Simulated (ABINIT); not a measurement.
Two runs on Diamond (Fd-3m, 2 atoms a cell).

```xyz
2
Lattice="0.0000 1.7834 1.7834 1.7834 0.0000 1.7834 1.7834 1.7834 0.0000" Properties=species:S:1:pos:R:3 pbc="T T T"
C     0.0000    0.0000    0.0000
C     0.8917    0.8917    0.8917
```

The cell and positions come from the Crystallography Open Database and are kept as given unless a step says otherwise.

The first (ABINIT, G0W0 on PBE, norm-conserving files, 8×8×8 mesh, 39 bands, screening to 149.7 eV, Godby-Needs plasmon pole) moved the gap on the mesh from 4.19 eV to 5.41 eV.

What gap does the second give (ABINIT, G0W0 on PBE, norm-conserving files, 8×8×8 mesh, 137 bands, screening to 359.2 eV, Godby-Needs plasmon pole)?

5.52 eV, that is +0.11 eV from the first. More bands and a higher cutoff deepen the correlation part, unequally for the two edges.

Measured cost of this study's runs, whether or not they are used above (ABINIT, PBE, C, 2 atoms, cutoff 37 Ha), all on 4 MPI ranks of Arm Neoverse V1, shared host:

| run | k-mesh | bands | screening cutoff | frequencies | wall time |
| --- | --- | --- | --- | --- | --- |
| SCF | 10×10×10 | – | – | – | 3.9 s |
| states at fixed density | 8×8×8 | 299 | – | – | 8.6 s |
| screening | 8×8×8 | 39 | 5.5 Ha | plasmon pole | 22 s |
| G0W0 self-energy | 8×8×8 | 39 | 5.5 Ha | plasmon pole | 4.7 s |
| screening | 8×8×8 | 137 | 13.2 Ha | plasmon pole | 4.3 min |
| G0W0 self-energy | 8×8×8 | 137 | 13.2 Ha | plasmon pole | 59 s |

Each time is that of one step. Some steps read the files of earlier runs, which need not all be listed here.

[Paths, hosts, dates, memory and timing lines, banners, echoed tables and standing remarks are left out of the program output.]

[Logs are printed without paths, hosts, clocks, repeated set-up lines and the standing remarks that a program may print on its own settings, such as how far it seeks lower states.]

[Runs of the session that timed out or met a known fault of the program may be left out.]

[Hosts, paths, dates, database ids (printed as entryN), source tags and the programs' standing remarks are cut or masked in the printed files.]

[G0W0 gaps are taken among the corrected bands and points alone; a level outside them can change the order at an edge.]

[Where the unnamed code stands beside ABINIT at settings called matched, ABINIT's density can come from a denser mesh and the files from another edition; pairs whose starting gaps differed by over 0.03 eV were left out, so agreement reads better than it is.]
